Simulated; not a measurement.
## FeAgO2: which magnetic order is lowest

Aim: find out whether FeAgO2 carries moments, and which collinear order costs least.

Method: PBEsol with U = 4.5 eV on Fe d; plane-wave spin-polarised DFT, collinear, default PAW files, self-consistent single point.

Most raw output is cut from this account.

## (1) The structure

Symmetry: R-3m, No. 166, trigonal system. The conventional cell has a = 3.039 Å, b = 3.039 Å, c = 18.590 Å, α = 90.00°, β = 90.00°, γ = 120.00°. Fe has 6 O at 2.04 Å nearest. Nearest to Ag lie 2 O at 2.07 Å. O has 3 Fe at 2.04 Å and 1 Ag at 2.07 Å nearest. Farther neighbours and most contacts between anions are not listed.

## (2) Order 1, typed as ferro +

A self-consistent run from these starting moments shows which magnetic state they lead to.

All moments start parallel, the simplest order.

Input file input.yaml:

```yaml
crystal:
  lattice:
    - [1.51955, 0.8773126015, 6.1966666667]
    - [-1.51955, 0.8773126015, 6.1966666667]
    - [0.0, -1.7546252031, 6.1966666667]
  atoms:
    - { symbol: Fe, position: [0.5, 0.5, 0.5], spin: 4.0 }
    - { symbol: Ag, position: [0.0, 0.0, 0.0] }
    - { symbol: O, position: [0.1112, 0.1112, 0.1112] }
    - { symbol: O, position: [0.8888, 0.8888, 0.8888] }
magnetization:
  spin_polarized: true
kpoints:
  mp_grid: { grid: [10, 10, 10] }
hamiltonian:
  xc: pbesol
  hubbard: { sites: [{ species: Fe, l: d, u_eff: 4.5 }] }
scf:
  occupations: { method: fermi_dirac, width: 0.1 }
checkpoint:
  write: ground.run
  compress: false
  write_wavefunctions: false
  write_every: 100000
```

Command:

```
dft run input.yaml --threads 4 --pin off --max-ram 8192MiB --backend cpu --events-out ev --progress --plain --runs-dir out
```

The job ended after 17 s (4 threads of Arm Neoverse N1, shared host; peak memory 0.6 GiB).

Site moment by atom:

```
atom  site moment (μB)
 Fe1              3.94
 Ag2              0.04
  O3              0.29
  O4              0.29
```

The run ends ferromagnetic, with moments up to 3.94 μB.

## (3) Order 2, typed as antiferro q=(0,0,1/2) +−

Wavevectors q are in fractions of the reciprocal vectors of the first cell as typed.

Opposed moments come next; the k mesh has the same density, so that energies compare.

To compare like with like, the orbital state of the lowest run so far is carried over.

The cell is doubled to 8 atoms to hold this order.

Input file input.yaml:

```yaml
crystal:
  lattice:
    - [1.51955, 0.8773126015, 6.1966666667]
    - [-1.51955, 0.8773126015, 6.1966666667]
    - [0.0, -3.5092504062, 12.3933333334]
  atoms:
    - { symbol: Fe, position: [0.5, 0.5, 0.25], spin: 4.0 }
    - { symbol: Fe, position: [0.5, 0.5, 0.75], spin: -4.0 }
    - { symbol: Ag, position: [0.0, 0.0, 0.0] }
    - { symbol: Ag, position: [0.0, 0.0, 0.5] }
    - { symbol: O, position: [0.1112, 0.1112, 0.0556] }
    - { symbol: O, position: [0.1112, 0.1112, 0.5556] }
    - { symbol: O, position: [0.8888, 0.8888, 0.4444] }
    - { symbol: O, position: [0.8888, 0.8888, 0.9444] }
magnetization:
  spin_polarized: true
kpoints:
  mp_grid: { grid: [10, 10, 5] }
hamiltonian:
  xc: pbesol
  hubbard:
    occupation_matrices:
      a0_more:
        matrix:
          - [0.9975, 0.0, 0.0, 0.0, 0.0]
          - [0.0, 0.9956, 0.0, 0.0, -0.0021]
          - [0.0, 0.0, 0.9956, -0.0021, 0.0]
          - [0.0, 0.0, -0.0021, 0.996, 0.0]
          - [0.0, -0.0021, 0.0, 0.0, 0.996]
      a0_less:
        matrix:
          - [0.0621, 0.0, 0.0, 0.0, 0.0]
          - [0.0, 0.2107, 0.0, 0.0, 0.1045]
          - [0.0, 0.0, 0.2107, 0.1045, 0.0]
          - [0.0, 0.0, 0.1045, 0.1672, 0.0]
          - [0.0, 0.1045, 0.0, 0.0, 0.1672]
    sites:
      - { site: 0, l: d, u_eff: 4.5, starting_ns: [{ spin: up, occupation_matrix: a0_more }, { spin: down, occupation_matrix: a0_less }] }
      - { site: 1, l: d, u_eff: 4.5, starting_ns: [{ spin: up, occupation_matrix: a0_less }, { spin: down, occupation_matrix: a0_more }] }
scf:
  occupations: { method: fermi_dirac, width: 0.1 }
  lower_state_search: "off"
checkpoint:
  write: ground.run
  compress: false
  write_wavefunctions: false
  write_every: 100000
```

It took 34 s on 4 threads; peak memory 1.4 GiB.

Site moment by atom:

```
atom  site moment (μB)
 Fe1              3.92
 Fe2             -3.92
 Ag3              0.00
 Ag4              0.00
  O5              0.09
  O6             -0.09
  O7              0.09
  O8             -0.09
```

The run ends antiferromagnetic, with moments up to 3.92 μB, 6.07 meV an atom below the first run in free energy.

## (4) Run 3 (antiferro q=(1/2,1/2,1/2) +−)

The density is converged from the given moments; the state reached depends on that start.

The shells start from the occupation matrices of the lowest run so far, in the hope that the orders share one orbital state.

The cell is doubled to 8 atoms to hold this order.

This run holds the same structure in another cell (a 6.440 → 12.881 Å, b 6.440 → 12.517 Å, c 12.881 → 12.517 Å, α 27.3 → 13.9°, β 27.3 → 13.6°, γ 27.3 → 13.6°).

Input file input.yaml:

```yaml
crystal:
  lattice:
    - [3.0391, 1.754625203, 12.3933333334]
    - [0.0, 1.754625203, 12.3933333334]
    - [1.51955, -0.8773126016, 12.3933333334]
  atoms:
    - { symbol: Fe, position: [0.75, 0.5, 0.5], spin: 4.0 }
    - { symbol: Fe, position: [0.25, 0.5, 0.5], spin: -4.0 }
    - { symbol: Ag, position: [0.0, 0.0, 0.0] }
    - { symbol: Ag, position: [0.5, 0.0, 0.0] }
    - { symbol: O, position: [0.9444, 0.1112, 0.1112] }
    - { symbol: O, position: [0.4444, 0.1112, 0.1112] }
    - { symbol: O, position: [0.5556, 0.8888, 0.8888] }
    - { symbol: O, position: [0.0556, 0.8888, 0.8888] }
magnetization:
  spin_polarized: true
kpoints:
  mp_grid: { grid: [5, 10, 10] }
hamiltonian:
  xc: pbesol
  hubbard:
    occupation_matrices:
      a0_more:
        matrix:
          - [0.9972, 0.0, 0.0005, 0.0001, 0.0]
          - [0.0, 0.993, 0.0, 0.0, -0.0029]
          - [0.0005, 0.0, 0.9942, -0.0028, 0.0]
          - [0.0001, 0.0, -0.0028, 0.9955, 0.0]
          - [0.0, -0.0029, 0.0, 0.0, 0.9955]
      a0_less:
        matrix:
          - [0.0687, 0.0, -0.0038, 0.0034, 0.0]
          - [0.0, 0.2227, 0.0, 0.0, 0.0994]
          - [-0.0038, 0.0, 0.2052, 0.0998, 0.0]
          - [0.0034, 0.0, 0.0998, 0.1638, 0.0]
          - [0.0, 0.0994, 0.0, 0.0, 0.1705]
    sites:
      - { site: 0, l: d, u_eff: 4.5, starting_ns: [{ spin: up, occupation_matrix: a0_more }, { spin: down, occupation_matrix: a0_less }] }
      - { site: 1, l: d, u_eff: 4.5, starting_ns: [{ spin: up, occupation_matrix: a0_less }, { spin: down, occupation_matrix: a0_more }] }
scf:
  occupations: { method: fermi_dirac, width: 0.1 }
  lower_state_search: "off"
checkpoint:
  write: ground.run
  compress: false
  write_wavefunctions: false
  write_every: 100000
```

Run time: 33 s. Hardware: 4 threads; peak memory 1.4 GiB; 2.2 min of CPU time.

Site moment by atom:

```
atom  site moment (μB)
 Fe1              3.94
 Fe2             -3.94
 Ag3              0.00
 Ag4              0.00
  O5             -0.28
  O6              0.28
  O7             -0.28
  O8              0.28
```

The run ends antiferromagnetic, with moments up to 3.94 μB, 1.84 meV an atom below the first run in free energy.

## (5) Start 4: antiferro q=(0,1/2,1/2) +−

To compare like with like, the orbital state of the lowest run so far is carried over.

The cell is doubled to 8 atoms to hold this order.

This run holds the same structure in another cell (a 12.881 → 6.440 Å, b 12.517 → 12.881 Å, α 13.9 → 13.6°, β 13.6 → 23.9°, γ 13.6 → 27.3°).

input.yaml, the sections that differ from step 4:

```yaml
crystal:
  lattice:
    - [1.51955, 0.8773126015, 6.1966666667]
    - [-3.0391, 1.754625203, 12.3933333334]
    - [-1.51955, -0.8773126016, 12.3933333334]
  atoms:
    - { symbol: Fe, position: [0.5, 0.0, 0.5], spin: 4.0 }
    - { symbol: Fe, position: [0.5, 0.5, 0.5], spin: -4.0 }
    - { symbol: Ag, position: [0.0, 0.0, 0.0] }
    - { symbol: Ag, position: [0.0, 0.5, 0.0] }
    - { symbol: O, position: [0.1112, 0.0, 0.1112] }
    - { symbol: O, position: [0.1112, 0.5, 0.1112] }
    - { symbol: O, position: [0.8888, 0.0, 0.8888] }
    - { symbol: O, position: [0.8888, 0.5, 0.8888] }
kpoints:
  mp_grid: { grid: [10, 5, 10] }
# magnetization, hamiltonian, scf, checkpoint: as in step 4
```

It took 79 s on 4 threads; peak memory 2.2 GiB; 5.2 min of CPU time.

The run ends antiferromagnetic, with moments up to 3.92 μB, 6.59 meV an atom below the first run in free energy.

## (6) Order 5, typed as antiferro q=(0,0,1/2) +−

The same order again, its shells started from the orbital state of the lowest run.

Input file input.yaml:

```yaml
crystal:
  lattice:
    - [1.51955, 0.8773126015, 6.1966666667]
    - [-1.51955, 0.8773126015, 6.1966666667]
    - [0.0, -3.5092504062, 12.3933333334]
  atoms:
    - { symbol: Fe, position: [0.5, 0.5, 0.25], spin: 4.0 }
    - { symbol: Fe, position: [0.5, 0.5, 0.75], spin: -4.0 }
    - { symbol: Ag, position: [0.0, 0.0, 0.0] }
    - { symbol: Ag, position: [0.0, 0.0, 0.5] }
    - { symbol: O, position: [0.1112, 0.1112, 0.0556] }
    - { symbol: O, position: [0.1112, 0.1112, 0.5556] }
    - { symbol: O, position: [0.8888, 0.8888, 0.4444] }
    - { symbol: O, position: [0.8888, 0.8888, 0.9444] }
magnetization:
  spin_polarized: true
kpoints:
  mp_grid: { grid: [10, 10, 5] }
hamiltonian:
  xc: pbesol
  hubbard:
    occupation_matrices:
      a0_more:
        matrix:
          - [0.9972, -0.0004, -0.0002, 0.0, -0.0001]
          - [-0.0004, 0.9939, 0.0005, 0.0, -0.0029]
          - [-0.0002, 0.0005, 0.9932, -0.0029, 0.0]
          - [0.0, 0.0, -0.0029, 0.9955, -0.0001]
          - [-0.0001, -0.0029, 0.0, -0.0001, 0.9954]
      a0_less:
        matrix:
          - [0.0687, 0.0029, 0.0017, -0.0016, -0.0027]
          - [0.0029, 0.2093, -0.0078, 0.0001, 0.0997]
          - [0.0017, -0.0078, 0.2183, 0.0995, 0.0001]
          - [-0.0016, 0.0001, 0.0995, 0.1695, -0.0031]
          - [-0.0027, 0.0997, 0.0001, -0.0031, 0.1659]
    sites:
      - { site: 0, l: d, u_eff: 4.5, starting_ns: [{ spin: up, occupation_matrix: a0_more }, { spin: down, occupation_matrix: a0_less }] }
      - { site: 1, l: d, u_eff: 4.5, starting_ns: [{ spin: up, occupation_matrix: a0_less }, { spin: down, occupation_matrix: a0_more }] }
scf:
  occupations: { method: fermi_dirac, width: 0.1 }
  lower_state_search: "off"
checkpoint:
  write: ground.run
  compress: false
  write_wavefunctions: false
  write_every: 100000
```

The job ended after 61 s (4 threads; peak memory 2.2 GiB; 4 min of CPU time).

The run ends antiferromagnetic, with moments up to 3.92 μB, 6.07 meV an atom below the first run in free energy.

It ends on the same state as the earlier run of this order.

## (7) Start 6: antiferro q=(1/2,1/2,1/2) +−

An open shell under U can end in several orbital states, so this order is run again from the occupation matrices of the lowest run so far.

input.yaml, the sections that differ from step 6:

```yaml
crystal:
  lattice:
    - [3.0391, 1.754625203, 12.3933333334]
    - [0.0, 1.754625203, 12.3933333334]
    - [1.51955, -0.8773126016, 12.3933333334]
  atoms:
    - { symbol: Fe, position: [0.75, 0.5, 0.5], spin: 4.0 }
    - { symbol: Fe, position: [0.25, 0.5, 0.5], spin: -4.0 }
    - { symbol: Ag, position: [0.0, 0.0, 0.0] }
    - { symbol: Ag, position: [0.5, 0.0, 0.0] }
    - { symbol: O, position: [0.9444, 0.1112, 0.1112] }
    - { symbol: O, position: [0.4444, 0.1112, 0.1112] }
    - { symbol: O, position: [0.5556, 0.8888, 0.8888] }
    - { symbol: O, position: [0.0556, 0.8888, 0.8888] }
kpoints:
  mp_grid: { grid: [5, 10, 10] }
# magnetization, hamiltonian, scf, checkpoint: as in step 6
```

Run time: 57 s. Hardware: 4 threads; peak memory 2.2 GiB; 3.8 min of CPU time.

The run ends antiferromagnetic, with moments up to 3.94 μB, 1.84 meV an atom below the first run in free energy.

It ends on the same state as the earlier run of this order.

## (8) Run 7 (ferro +)

An open shell under U can end in several orbital states, so this order is run again from the occupation matrices of the lowest run so far.

Input file input.yaml:

```yaml
crystal:
  lattice:
    - [1.51955, 0.8773126015, 6.1966666667]
    - [-1.51955, 0.8773126015, 6.1966666667]
    - [0.0, -1.7546252031, 6.1966666667]
  atoms:
    - { symbol: Fe, position: [0.5, 0.5, 0.5], spin: 4.0 }
    - { symbol: Ag, position: [0.0, 0.0, 0.0] }
    - { symbol: O, position: [0.1112, 0.1112, 0.1112] }
    - { symbol: O, position: [0.8888, 0.8888, 0.8888] }
magnetization:
  spin_polarized: true
kpoints:
  mp_grid: { grid: [10, 10, 10] }
hamiltonian:
  xc: pbesol
  hubbard:
    occupation_matrices:
      a0_more:
        matrix:
          - [0.9972, -0.0004, -0.0002, 0.0, -0.0001]
          - [-0.0004, 0.9939, 0.0005, 0.0, -0.0029]
          - [-0.0002, 0.0005, 0.9932, -0.0029, 0.0]
          - [0.0, 0.0, -0.0029, 0.9955, -0.0001]
          - [-0.0001, -0.0029, 0.0, -0.0001, 0.9954]
      a0_less:
        matrix:
          - [0.0687, 0.0029, 0.0017, -0.0016, -0.0027]
          - [0.0029, 0.2093, -0.0078, 0.0001, 0.0997]
          - [0.0017, -0.0078, 0.2183, 0.0995, 0.0001]
          - [-0.0016, 0.0001, 0.0995, 0.1695, -0.0031]
          - [-0.0027, 0.0997, 0.0001, -0.0031, 0.1659]
    sites:
      - { site: 0, l: d, u_eff: 4.5, starting_ns: [{ spin: up, occupation_matrix: a0_more }, { spin: down, occupation_matrix: a0_less }] }
scf:
  occupations: { method: fermi_dirac, width: 0.1 }
  lower_state_search: "off"
checkpoint:
  write: ground.run
  compress: false
  write_wavefunctions: false
  write_every: 100000
```

It took 58 s on 4 threads; peak memory 1.4 GiB.

The run ends ferromagnetic, with moments up to 3.94 μB.

It ends on the same state as the earlier run of this order.

## (9) Ranking

Lowest of the starts tried; no proof of the ground state. Ranking, by row:

```
                 typed order        final state  order kept  energy over the lowest (meV an atom)  energy (meV a magnetic atom)  largest moment (μB)  net moment (μB a cell)  atoms
  antiferro q=(0,1/2,1/2) +-  antiferromagnetic         yes                                     0                             0                3.919                       0      8
    antiferro q=(0,0,1/2) +-  antiferromagnetic         yes                                 0.511                         2.045                 3.92                       0      8
antiferro q=(1/2,1/2,1/2) +-  antiferromagnetic         yes                                 4.743                         18.97                3.941                       0      8
                     ferro +      ferromagnetic         yes                                 6.585                         26.34                3.944                   4.999      4
```

## (10) Results

```yaml
lowest_state_found: antiferromagnetic (typed antiferro q=(0,1/2,1/2) +−)
largest_site_moment_in_that_state: 3.92 μB
net_moment_a_cell_in_that_state: 0 μB
next_state: antiferromagnetic, 2.05 meV a magnetic atom higher
```

What this shows: Of the runs that finished, the antiferromagnetic state from the start «antiferro q=(0,1/2,1/2) +−» lies lowest, with moments up to 3.92 μB, 2.0 meV a magnetic atom below the next, another antiferromagnetic state. The moments on Fe change by no more than 1 % between the orders, so they keep their size.

To bear in mind: Only 4 distinct collinear end states were compared; further patterns, canted and longer-period orders are not in the ranking. The cell is a database entry; whether it is the phase that this substance takes at low temperature was not checked, so the results belong to this structure alone. The program's own search for lower states was off in the run that this rests on.

[Logs and program files are shortened in this print: banners, set-up blocks, solver, clock and traceback lines can be left out without a mark of their own.]

[Logs are printed without paths, hosts, clocks, repeated set-up lines and the standing remarks that a program may print on its own settings, such as how far it seeks lower states.]

[Hosts, paths, dates, database ids (printed as entryN), source tags and the programs' standing remarks are cut or masked in the printed files.]

[Where a cell is said to come from a database of computed structures, the database is the Materials Project.]
